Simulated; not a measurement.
## Bands by layer and vacuum level of the (111) face of rock-salt YN (slab Y5N6)

How far below the vacuum do the levels of the (111) face of rock-salt YN (slab Y5N6) lie, and where along the normal do they sit?

Program: an electronic-structure code. Level of theory: DFT, PBE, plane-wave PAW, default files, scalar-relativistic. Results are calculated unless marked as measured.

Report form: the programs' logs are mostly left out.

### Step 1. The starting structure

Symmetry: Fm-3m, No. 225, cubic system. Conventional cell: a = 4.877 Å, b = 4.877 Å, c = 4.877 Å, α = 90.00°, β = 90.00°, γ = 90.00°. Nearest to Y lie 6 N at 2.44 Å. Nearest to N lie 6 Y at 2.44 Å. Farther neighbours and most contacts between anions are not listed.

As a file:

```cif
data_structure
_symmetry_space_group_name_H-M 'Fm-3m'
_symmetry_Int_Tables_number 225
_cell_length_a 4.8770
_cell_length_b 4.8770
_cell_length_c 4.8770
_cell_angle_alpha 90.000
_cell_angle_beta 90.000
_cell_angle_gamma 90.000
_cell_volume 116.00
loop_
_atom_site_label
_atom_site_type_symbol
_atom_site_symmetry_multiplicity
_atom_site_Wyckoff_symbol
_atom_site_fract_x
_atom_site_fract_y
_atom_site_fract_z
_atom_site_occupancy
Y1 Y 4 a 0.00000 0.00000 0.00000 1
N1 N 4 b 0.50000 0.00000 0.00000 1
```

### Step 2. The crystal that the slab is cut from

The crystal itself, as given and without relaxation, is the reference for what the surface changes.

Contents of input.yaml:

```yaml
crystal:
  lattice:
    - [0.0, 2.4385, 2.4385]
    - [2.4385, 0.0, 2.4385]
    - [2.4385, 2.4385, 0.0]
  atoms:
    - { symbol: "Y", position: [0.0, 0.0, 0.0] }
    - { symbol: "N", position: [0.5, 0.5, 0.5] }
kpoints:
  mp_grid: { grid: [10, 10, 10] }
scf:
  occupations: { method: fermi_dirac, width: 0.02 }
  n_extra_bands: 12
hamiltonian:
  xc: pbe
  pseudopotentials: { kind: paw }
output:
  forces: true
  stress: true
  dos:
    projected: true
    de: 0.05
    e_range: [-30, 12]
    nscf_kmesh: { grid: [14, 14, 14] }
```

Command:

```console
$ dft run input.yaml --threads 4 --pin off --max-ram 14336MiB --backend cpu --events-out ev --progress --plain --runs-dir out
```

The job ended after 1.1 s (4 threads of Arm Neoverse V1, shared host; peak memory 0.29 GiB; 3.5 s of CPU time).

Numbers from this step:

```yaml
free_energy: -4236.0758 eV
fermi_energy: 12.16 eV
symmetry_operations: 48
pressure: 2.943 GPa
gap_on_the_k_mesh: 0.1790 eV
zero_of_energy: valence-band maximum
share_of_occupied_states_in_no_projected_shell: 0.0034 of the occupied states in the window
```

The DOS has structure finer than the step of the table below, so its rows give means over 2 eV, whole bins alone (the curve runs from -23.0 to 12.1 eV). Peaks (eV: height): total -21.2: 8.06, -20.5: 11.2, -1.5: 4.88, 7.4: 3.22; N 2p -1.5: 3.46; Y 4d -1.5: 1.17, 6.1: 1.81, 7.4: 2.28, 7.8: 2.25; N 2s -11.7: 1.79, 7.4: 0.337; Y 5s -12.0: 0.174, -2.7: 0.156, 7.4: 0.191, 10.5: 0.355.

* holds the states left over by the projection beside any projected weight of its own. Table of DOS by E, zero at the valence-band maximum; means over each step; values in states/eV/cell:

```
E (eV)  total    N 2p    Y 4d     N 2s     Y 5s    Y 5p*   Y 4p
   -22  0.936  0.0180  0.0212   0.0245   0.0172        0  0.855
   -20   2.06  0.0268  0.0172  0.00386  0.00547        0   2.01
   -18      0       0       0        0        0        0      0
   -16      0       0       0        0        0        0      0
   -14      0       0       0        0   1.2e-6        0      0
   -12  1.000  7.7e-4   0.153    0.713   0.0744   0.0581      0
   -10      0       0       0        0        0        0      0
    -8      0       0       0        0        0        0      0
    -6      0       0       0        0        0        0      0
    -4  0.336   0.187   0.105  0.00292   0.0371  0.00467      0
    -2   2.30    1.58   0.577   0.0148   0.0607   0.0691      0
     0  0.392   0.296  0.0832  0.00102   7.4e-4   0.0116      0
     2  0.383  0.0685   0.303  0.00183  0.00248  0.00722      0
     4  0.848   0.128   0.658   0.0136   0.0247   0.0242      0
     6   1.84   0.220    1.40   0.0796   0.0962   0.0446      0
     8   1.63   0.170    1.12    0.123    0.100    0.108      0
    10  0.959   0.193   0.442  0.00609    0.142    0.175      0
```

The spectra weight each projected shell by its atomic cross section (Dirac–Hartree–Slater) and angular factor, for unpolarised light with the analyser at 54.7° from the beam. Broadening, on top of any smearing of the DOS itself: a Gaussian of 0.15 eV and a Lorentzian of 0.2 eV plus 0.05 times the binding energy (full widths), Fermi edge at 300 K. Curves are cut 10 eV under the photon energy, above any shell that the free atom's threshold puts out of reach, or at the lower edge of the window: 10.7 eV at 21.2 eV, 23.1 eV at 40.8 eV, 23.1 eV at 150 eV, 23.1 eV at 1486.7 eV and 23.1 eV at 9251.7 eV. Dipole terms alone, which is rough above 3 keV; no background, satellites or final-state effects.

How the area divides among the shells (%):

```
shell  21.2 eV  40.8 eV  150 eV  1486.7 eV  9251.7 eV
 Y 5s      0.0      0.1     0.4        0.6        1.7
 Y 4p      0.0     39.6    37.5       86.3       93.7
 Y 4d     32.9      7.1     9.6        5.6        0.9
 N 2s      0.0      6.6    23.2        6.5        3.5
 N 2p     66.9     46.6    29.2        0.9        0.1
```

### Step 3. Relaxing the atoms

System of this step: Y5N6. The cell holds 11 atoms: 6 N and 5 Y. Its edges and angles: a = 3.449 Å, b = 3.449 Å, c = 27.079 Å, α = 90.0°, β = 90.0°, γ = 60.0°. It derives from YN. How the cell was made: not stoichiometric; both faces alike. Regions: L1, 1 atom (1 N); L2, 1 atom (1 Y); L3, 1 atom (1 N); mid, 1 atom (1 Y); rest, 7 atoms (3 Y and 4 N). Vacuum lies along c.

Levels and vacuum steps follow bond lengths, so the atoms are relaxed first. 5 atoms are held to stand for the bulk.

Contents of input.yaml:

```yaml
crystal:
  lattice:
    - [3.4485597718, 0.0, 0.0]
    - [1.7242798859, 2.9865403689, 0.0]
    - [0.0, 0.0, 27.0786863142]
  atoms:
    - { symbol: "N", position: [0.666666667, 0.666666667, 0.759958813], spin: 0.3 }
    - { symbol: "Y", position: [0.333333333, 0.333333333, 0.707967051] }
    - { symbol: "N", position: [0.0, 0.0, 0.655975288], spin: 0.3 }
    - { symbol: "Y", position: [0.666666667, 0.666666667, 0.603983525] }
    - { symbol: "N", position: [0.333333333, 0.333333333, 0.551991763], spin: 0.3 }
    - { symbol: "Y", position: [0.0, 1.0, 0.5] }
    - { symbol: "N", position: [0.666666667, 0.666666667, 0.448008237], spin: 0.3 }
    - { symbol: "Y", position: [0.333333333, 0.333333333, 0.396016475] }
    - { symbol: "N", position: [0.0, 0.0, 0.344024712], spin: 0.3 }
    - { symbol: "Y", position: [0.666666667, 0.666666667, 0.292032949] }
    - { symbol: "N", position: [0.333333333, 0.333333333, 0.240041187], spin: 0.3 }
magnetization:
  spin_polarized: true
kpoints:
  mp_grid: { grid: [12, 12, 1] }
scf:
  occupations: { method: fermi_dirac, width: 0.05 }
  n_extra_bands: 10
hamiltonian:
  xc: pbe
  pseudopotentials: { kind: paw }
output:
  forces: true
  write_potential: true
  volumetric_format: []
relax:
  f_tol: 0.03
  max_steps: 45
  constraints: [{ sites: [3, 4, 5, 6, 7] }]
```

Elapsed: 55 s, on 4 threads; peak memory 0.97 GiB.

The steps of the relaxation:

```
step  energy less that of the first step (eV)  largest force component (eV/Å)
   1                                   0.0000                          1.8869
   2                                  -0.6880                          0.6200
   3                                  -0.8178                          0.1393
   4                                  -0.8213                          0.0782
   5                                  -0.8228                          0.0019
```

Forces are held to the 12 operations that the run works with; a distortion that breaks them can't arise in this run.

The atoms that moved most (Å):

```
atom     dx     dy      dz  length
  N1  0.000  0.000  -0.363   0.363
 N11  0.000  0.000   0.363   0.363
  Y2  0.000  0.000   0.087   0.087
 Y10  0.000  0.000  -0.087   0.087
  N9  0.000  0.000   0.078   0.078
  N3  0.000  0.000  -0.078   0.078
```

Numbers from this step:

```
free energy               : -21558.3197 eV
energy at zero smearing   : -21558.2860 eV
smearing term TS          : 0.06750 eV
Fermi energy              : 3.430 eV
magnetization             : 2.968 μB
absolute magnetization    : 3.128 μB
symmetry operations       : 12
work function, upper face : 6.379 eV
work function, lower face : 6.379 eV
```

The relaxation ends 75 meV an atom lower, with a largest force component of 0.0019 eV/Å on the free atoms.

### Step 4. Bands by layer

The main run: bands along the zone's path, each state's share in the top and middle regions, the DOS and the planar potential.

Contents of input.yaml:

```yaml
crystal:
  lattice:
    - [3.4485597718, 0.0, 0.0]
    - [1.7242798859, 2.9865403689, 0.0]
    - [0.0, 0.0, 27.0786863142]
  atoms:
    - { symbol: "N", position: [0.6666666667, 0.6666666667, 0.7465683137], spin: 0.3 }
    - { symbol: "Y", position: [0.3333333333, 0.3333333333, 0.7111917734] }
    - { symbol: "N", position: [0.0, 0.0, 0.6531067027], spin: 0.3 }
    - { symbol: "Y", position: [0.6666666667, 0.6666666667, 0.603983525] }
    - { symbol: "N", position: [0.3333333333, 0.3333333333, 0.551991763], spin: 0.3 }
    - { symbol: "Y", position: [0.0, 1.0, 0.5] }
    - { symbol: "N", position: [0.6666666667, 0.6666666667, 0.448008237], spin: 0.3 }
    - { symbol: "Y", position: [0.3333333333, 0.3333333333, 0.396016475] }
    - { symbol: "N", position: [0.0, 0.0, 0.3468932973], spin: 0.3 }
    - { symbol: "Y", position: [0.6666666667, 0.6666666667, 0.2888082266] }
    - { symbol: "N", position: [0.3333333333, 0.3333333333, 0.2534316863], spin: 0.3 }
magnetization:
  spin_polarized: true
kpoints:
  mp_grid: { grid: [12, 12, 1] }
scf:
  occupations: { method: fermi_dirac, width: 0.05 }
  n_extra_bands: 11
hamiltonian:
  xc: pbe
  pseudopotentials: { kind: paw }
output:
  forces: true
  write_potential: true
  volumetric_format: []
  dos:
    projected: true
    de: 0.05
    e_range: [-30, 12]
    method: { smearing: { sigma: 0.15, scheme: gaussian } }
  eigenstates:
    kpoints:
      - [-0.33333333, 0.33333333, 0.0]
      - [-0.375, 0.3125, 0.0]
      - [-0.41666667, 0.29166667, 0.0]
      - [-0.45833333, 0.27083333, 0.0]
      - [0.5, 0.25, 0.0]
      - [0.45833333, 0.22916667, 0.0]
      # [... 30 more points ...]
      - [-0.375, 0.25, 0.0]
      - [-0.35416667, 0.29166667, 0.0]
    e_range: [-8.0, 4.0]
    unfold:
      supercell_matrix: [[1, 0, 0], [0, 1, 0], [0, 0, 1]]
      layers:
        axis: 3
        edges: [0.105714, 0.317851, 0.43558, 0.56442, 0.682148, 0.894285]
```

The job ended after 32 s (4 threads; peak memory 1 GiB; 2.1 min of CPU time).

This step gave:

| Property | Result |
| --- | --- |
| zero of energy | Fermi level |
| share of occupied states in no projected shell | 0.0032 of the occupied states in the window |
| DOS at the Fermi level | 7.696 states/eV/cell |

A(k,E), total, spin up over k along the path and E. Zero: Fermi level.

Values in eV⁻¹, 12 rows by 16 columns, each cell a mean:
```
0.3 1.5 1.8 1.9 1.9 1.7 1.4 1.4 1.1 0.9 0.9 0.7 0.6 0.9 0.9 0.4
0.1 0.1 0.2 0.3 0.3 0.2 0.2 0.2 0.5 0.9 0.6 0.6 0.7 0.7 0.6 0.1
0.1 0.1 0.2 0.2 0.2 0.2 0.2 0.2 0.2 0.3 0.7 1.0 1.0 0.7 0.2 0.1
0.3 0.3 0.3 0.4 0.7 1.6 2.4 2.2 1.2 0.6 0.5 0.6 0.6 0.5 0.3 0.3
3.3 3.6 3.9 4.3 4.8 4.6 3.9 4.1 4.7 4.8 4.5 4.2 4.1 3.9 3.3 3.2
8.6 8.2 7.4 6.7 6.4 5.2 4.8 4.8 5.8 6.4 7.2 8.0 8.0 8.5 9.4 8.7
5.5 5.1 5.7 6.0 4.8 4.8 4.9 4.9 4.7 4.9 4.3 3.3 3.4 3.3 3.7 5.4
0.6 1.0 0.9 0.8 1.6 2.0 2.0 2.0 1.9 1.5 1.8 2.1 2.0 2.0 1.6 0.7
0.2 0.2 0.2 0.2 0.2 0.2 0.3 0.3 0.2 0.2 0.2 0.3 0.4 0.3 0.2 0.2
0.1 0.1 0.1 0.1 0.1 0.1 0.1 0.1 0.1 0.1 0.1 0.1 0.1 0.1 0.1 0.1
0.0 0.0 0.0 0.0 0.0 0.0 0.0 0.0 0.0 0.0 0.0 0.1 0.1 0.0 0.0 0.0
0.0 0.0 0.0 0.0 0.0 0.0 0.0 0.0 0.0 0.0 0.0 0.0 0.0 0.0 0.0 0.0
```
Columns: k along the path (Å⁻¹) from 0 to 2.87; rows upwards: E (eV) from -7.7 to 3.49.

A(k,E), total, spin dn over k along the path and E. Zero: Fermi level.

Ten even steps from '_' (0.0 eV⁻¹) to '@' (9.7 eV⁻¹), each cell a mean:
```
____::::::......::::::::..::....__....____________....______
________....::::..____________....______..........____..____
__________________________________..________________..______
____________________________________......______....________
__________________________________________........__________
........__________..............________________............
====================++++**++++============++++++++++========
::......::::::----======--==================------::......::
----::::--==++++++++==================================------
@@@@@@@@@@@@%%####**++++++++++****************++**##%%%%@@@@
++++****++----++++++************++++====++************##**++
++==----==++==--::::::::::::::::::--====--::::::::::::::==++
::::::::::::::--::::............::::::::::::........::::::::
__________________................____..................____
____________________________________________......__________
____________________________________________________________
____________________________________________________________
____________________________________________________________
____________________________________________________________
____________________________________________________________
____________________________________________________________
____________________________________________________________
```
Columns: k along the path (Å⁻¹) from 0 to 2.87; rows upwards: E (eV) from -7.7 to 3.49.

A(k,E), top over k along the path and E. Zero: Fermi level.

Ten even steps from '0' (0.01 eV⁻¹) to '9' (2.87 eV⁻¹), each cell a mean:
```
000000000000000000000000000000
000000000000000000000000000000
000000000000000000000000000000
000000000000000000000000000000
000000000000000000000000000000
111111000000000000000111111111
667766544333333334456677777766
332233344444444444554444433333
887766666555555556665555556778
988888877766666777778999999989
777655567777777777666655567777
444567766677777765543333333334
111122333333333333332222222111
000000001111111111111111111000
000000000000000000000000000000
000000000000000000000000000000
000000000000000000000000000000
000000000000000000000000000000
000000000000000000000000000000
000000000000000000000000000000
000000000000000000000000000000
000000000000000000000000000000
```
Columns: k along the path (Å⁻¹) from 0 to 2.87; rows upwards: E (eV) from -7.7 to 3.49.

A(k,E), middle over k along the path and E. Zero: Fermi level.

Ten even steps from '0' (0.01 eV⁻¹) to '9' (5.72 eV⁻¹), each cell a mean:
```
013432122444333100000000000010
000123332100000110000000000100
000000000000000012100000001000
000000000000000000121000110000
000000000000000000001111100000
000000000000000000000000000000
000000000123332110000000000000
000000012333333332222333210000
111123344443334433333333332111
777788865543434455555444567677
778875456655555666556777779987
544333432222222223433333332345
443344432111111123332111111344
001110001211111211112211122200
000000000001110000000112110000
000000000000000000000000000000
000000000000000000000000000000
000000000000000000000000000000
000000000000000000000000000000
000000000000000000000000000000
000000000000000000000000000000
000000000000000000000000000000
```
Columns: k along the path (Å⁻¹) from 0 to 2.87; rows upwards: E (eV) from -7.7 to 3.49.

Peaks of A(k,E) at the labelled points: for each region the eleven nearest the zero at most, each over 6 % of that point's highest, and the highest may be left out; weight and spread sum the levels within three half widths or 0.3 eV, so near peaks share levels. Peaks of the spectral function, the first 40 of 66 rows:

```
point  weight on  E (eV)  A (1/eV)  weight near the peak  rms spread of levels (eV)
    K      total    -2.6     13.79                     8                      0.104
    K      total    -2.1     12.46                    10                      0.258
    K      total   -1.54     24.02                    16                      0.184
    K      total   -1.04     13.69                    10                      0.195
    K      total       0     5.516                     4                      0.176
    K      total    0.34      5.31                     4                      0.176
    K        top   -2.06     2.483                 1.591                      0.186
    K        top   -1.84     2.145                 2.328                      0.263
    K        top   -1.46      2.49                   1.9                      0.247
    K        top   -1.02       4.4                 2.653                      0.167
    K        top    0.02      2.38                 1.799                      0.176
    K        top    0.34     2.239                 1.799                      0.176
    K     middle   -2.64     6.104                 3.218                      0.064
    K     middle   -1.58     8.599                 5.294                      0.142
    Γ      total   -3.62     3.897                     3                      0.202
    Γ      total    -3.3     3.568                     2                      0.152
    Γ      total   -2.74     6.224                     6                      0.205
    Γ      total    -2.3     11.34                    11                      0.266
    Γ      total   -1.86     13.57                    10                       0.19
    Γ      total    -1.3     11.24                     8                      0.245
    Γ      total   -0.84     7.982                     8                      0.288
    Γ      total   -0.48     7.853                     6                      0.239
    Γ      total       0     11.92                     9                      0.203
    Γ        top    -3.3     0.766                 0.293                      0.095
    Γ        top   -2.74     1.437                 1.644                      0.196
    Γ        top   -2.32      2.91                 2.243                      0.272
    Γ        top   -1.86     2.569                 2.013                      0.216
    Γ        top   -1.32     2.294                 1.662                      0.243
    Γ        top   -0.84     1.632                 1.366                      0.244
    Γ        top    -0.5     1.051                  1.01                      0.266
    Γ        top    -0.2     1.395                 1.178                      0.223
    Γ        top       0     1.527                  1.19                      0.205
    Γ     middle   -3.62     1.356                 0.835                      0.131
    Γ     middle   -2.74     1.036                 0.665                      0.201
    Γ     middle   -1.88     4.058                 2.542                      0.117
    Γ     middle    -1.3     2.891                 1.614                      0.189
    Γ     middle   -0.82     2.282                 1.938                      0.268
    Γ     middle   -0.48     1.613                 1.419                      0.247
    Γ     middle       0     3.001                 2.266                      0.204
    Γ     middle    0.28     2.202                 1.865                      0.157
```

The DOS has structure finer than the step of the table below, so its rows give means over 1 eV, whole bins alone (the curve runs from -23.3 to 4.83 eV). Peaks (eV: height): total -20.5: 30.8, -11.8: 9.81, -1.6: 17.9, 0.0: 8.08; N 2p -1.6: 12.8, 0.0: 6.87; Y 4d -11.9: 1.60, -1.6: 4.25, 3.2: 2.38, 4.3: 4.28; N 2s -11.8: 7.05, -10.7: 3.28; Y 5s -20.9: 0.290, -12.0: 0.647, -10.8: 0.231, -2.7: 0.583.

* holds the states left over by the projection beside any projected weight of its own. The DOS by E, zero at the Fermi level; means over each step; values in states/eV/cell:

```
E (eV)   total     N 2p    Y 4d     N 2s     Y 5s    Y 5p*    Y 4p
   -22  0.0481   4.1e-4  8.6e-4  0.00263   5.2e-4        0  0.0437
   -21    15.0    0.304   0.261    0.372    0.179        0    13.9
   -20    15.0    0.255  0.0899   0.0646   0.0328        0    14.5
   -19  2.2e-4        0       0        0        0        0  2.1e-4
   -18       0        0       0        0        0        0       0
   -17       0        0       0        0        0        0       0
   -16       0        0       0        0        0        0       0
   -15       0        0       0        0        0        0       0
   -14       0        0       0        0        0        0       0
   -13   0.638  0.00140  0.0707    0.419    0.121   0.0246       0
   -12    7.62  0.00925    1.21     5.41    0.539    0.455       0
   -11    3.53  0.00605   0.412     2.70    0.161    0.253       0
   -10   0.217   3.4e-4  0.0263    0.169  0.00401   0.0175       0
    -9       0        0       0        0        0        0       0
    -8       0        0       0        0        0        0       0
    -7       0        0       0        0        0        0       0
    -6       0        0       0        0        0        0       0
    -5       0        0       0        0        0        0       0
    -4   0.453    0.242   0.156  0.00486   0.0457  0.00378       0
    -3    5.19     3.22    1.37   0.0616    0.455   0.0862       0
    -2    13.1     9.17    3.20   0.0923    0.315    0.326       0
    -1    12.1     9.12    2.41   0.0673   0.0749    0.380       0
     0    5.11     4.33   0.540   0.0433   0.0447    0.147       0
     1   0.266    0.117   0.142  0.00193  0.00116  0.00490       0
     2    1.01    0.228   0.754  0.00324  0.00253   0.0181       0
     3    2.28    0.437    1.76   0.0155   0.0198   0.0526       0
     4    4.08    0.679    3.15   0.0453   0.0793    0.119       0
```

(Part 1 of 3 ends here.)

[Logs are printed without paths, hosts, clocks, repeated set-up lines and the standing remarks that a program may print on its own settings, such as how far it seeks lower states.]

[Hosts, paths, dates, database ids (printed as entryN), source tags and the programs' standing remarks are cut or masked in the printed files.]

[Maps of the electrostatic potential energy from the program leave out the sawtooth potential of an applied field or a dipole correction, so their vacuum need not be flat; work functions include it.]
